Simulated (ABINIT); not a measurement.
LaAlH6 (R-3m), treated twice.

The structure is trigonal, space group R-3m (No. 166). Conventional cell: a = 6.516 Å, b = 6.516 Å, c = 6.291 Å, α = 90.00°, β = 90.00°, γ = 120.00°. Nearest to La lie 12 H at 2.44 Å. Al has 6 H at 1.72 Å nearest. H has 1 Al at 1.72 Å and 5 H at 2.29 to 2.44 Å and 2 La at 2.44 Å nearest. Farther neighbours are not listed.

```
La Al H
1.0
     3.25800    1.88101    2.09713
    -3.25800    1.88101    2.09713
     0.00000   -3.76201    2.09713
La Al H
1 1 6
Cartesian
  0.0000 0.0000 3.1457
  0.0000 0.0000 0.0000
  2.1116 1.2191 3.1952
  -2.1116 1.2191 3.1952
  0.0000 -2.4383 3.1952
  -2.1116 -1.2191 3.0962
  2.1116 -1.2191 3.0962
  0.0000 2.4383 3.0962
```

The cell and positions are those that the Materials Project relaxed with its own functionals (PBE, PBE+U or r2SCAN), kept fixed. Spin-orbit coupling is left out unless a run names it.

The first (ABINIT, G0W0 on PBEsol, norm-conserving files, 2×2×2 mesh, 61 bands, screening to 106.1 eV, Godby-Needs plasmon pole) moved the gap on the mesh from 2.30 eV to 3.30 eV.

**Question.** What gap does the second give (ABINIT, evGW0 on PBEsol, norm-conserving files, 2×2×2 mesh, 61 bands, screening to 106.1 eV, Godby-Needs plasmon pole, carried to self-consistency)?

3.45 eV, that is +0.15 eV from the first. Updating the levels in G widens the gap a little.

The 2×2×2 mesh is coarse for this cell, which bears on the long-range parts of exchange and screening.

The many-body steps are scalar-relativistic: spin-orbit coupling is not in them.

Measured cost of this study's runs, whether or not they are used above (ABINIT, PBEsol, LaAlH6, 8 atoms, cutoff 50 Ha), all on 4 MPI ranks of Intel Xeon Platinum 8223CL at 3.00GHz (Skylake/Cascade Lake), shared host:

| run | k-mesh | bands | screening cutoff | frequencies | runs | wall time |
| --- | --- | --- | --- | --- | --- | --- |
| SCF | 6×6×6 | – | – | – | 1 | 2.4 min |
| states at fixed density | 2×2×2 | 67 | – | – | 1 | 27 s |
| screening | 2×2×2 | 61 | 3.9 Ha | plasmon pole | 1 | 11 s |
| G0W0 self-energy | 2×2×2 | 61 | 3.9 Ha | plasmon pole | 1 | 8.2 s |
| evGW0 self-energy, one cycle | 2×2×2 | 61 | 3.9 Ha | plasmon pole | 3 | 22 to 29 s each |

Each time is that of one step. Some steps read the files of earlier runs, which need not all be listed here.

[Paths, hosts, dates, memory and timing lines, banners, echoed tables and standing remarks are left out of the program output.]

[Logs are printed without paths, hosts, clocks, repeated set-up lines and the standing remarks that a program may print on its own settings, such as how far it seeks lower states.]

[Runs of the session that timed out or met a known fault of the program may be left out.]

[Hosts, paths, dates, database ids (printed as entryN), source tags and the programs' standing remarks are cut or masked in the printed files.]

[G0W0 gaps are taken among the corrected bands and points alone; a level outside them can change the order at an edge.]

[Where the unnamed code stands beside ABINIT at settings called matched, ABINIT's density can come from a denser mesh and the files from another edition; pairs whose starting gaps differed by over 0.03 eV were left out, so agreement reads better than it is.]
